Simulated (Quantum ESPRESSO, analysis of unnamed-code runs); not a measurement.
## Al2HgS4 (Fd-3m), nudged elastic band: V_S hop (3.2 Å) (q = +2) (Quantum ESPRESSO)

The cell holds 55 atoms: 16 Al, 8 Hg and 31 S. Cell: a = 10.273 Å, b = 10.273 Å, c = 10.273 Å, α = 90.0°, β = 90.0°, γ = 90.0°. It derives from Al2HgS4 (space group Fd-3m). Nearest the centre at fractional (0.640, 0.750, 0.250): S48 at 1.48 Å, Al4 at 2.08 Å, Al16 at 2.08 Å, S55 at 2.67 Å, S44 at 2.67 Å, Al8 at 2.94 Å, S38 at 3.27 Å, S26 at 3.27 Å. The cell carries charge +2.

* method: Quantum ESPRESSO plane-wave DFT, PBEsol, GBRV 1.5 PBEsol potentials; relaxation of all atoms of a defect supercell at fixed charge in a uniform background (and 1 further level or step)
* program: Quantum ESPRESSO 7.5
* settings of one run: cutoff 544.228 eV, 168 bands, valence Hg: 12.0, Al: 3.0, S: 6.0 e, potential kinds Hg: us, Al: us, S: us, k points zone centre
* cost: 3 runs, 2.7 h in all on 4 MPI ranks of Arm Neoverse V1, shared host (the runs of this entry)
* notes: The cell carries charge +2 in a uniform background. The program’s warnings: negative rho. Limits: sampling at the zone centre alone can move energies of charged and open-shell states by tenths of an eV or more in cells of this size; spin–orbit coupling, which can matter with heavy atoms, is left out.
* barrier forward: 1.28 eV
* barrier backward: 1.28 eV
* end less start: 0.00 eV
* hop length: 2.95 Å
* band iterations, as the log counts them: 28

The top of the band lies 1.28 eV above the start and 1.28 eV above the end, which are alike in energy and neighbours. With an assumed prefactor of 1e13 per second it gives one hop a second along this one path at about 490 K; whether such hops link up through the crystal wasn't checked.

[Hosts, paths, dates, database ids (printed as entryN), source tags and the programs' standing remarks are cut or masked in the printed files.]
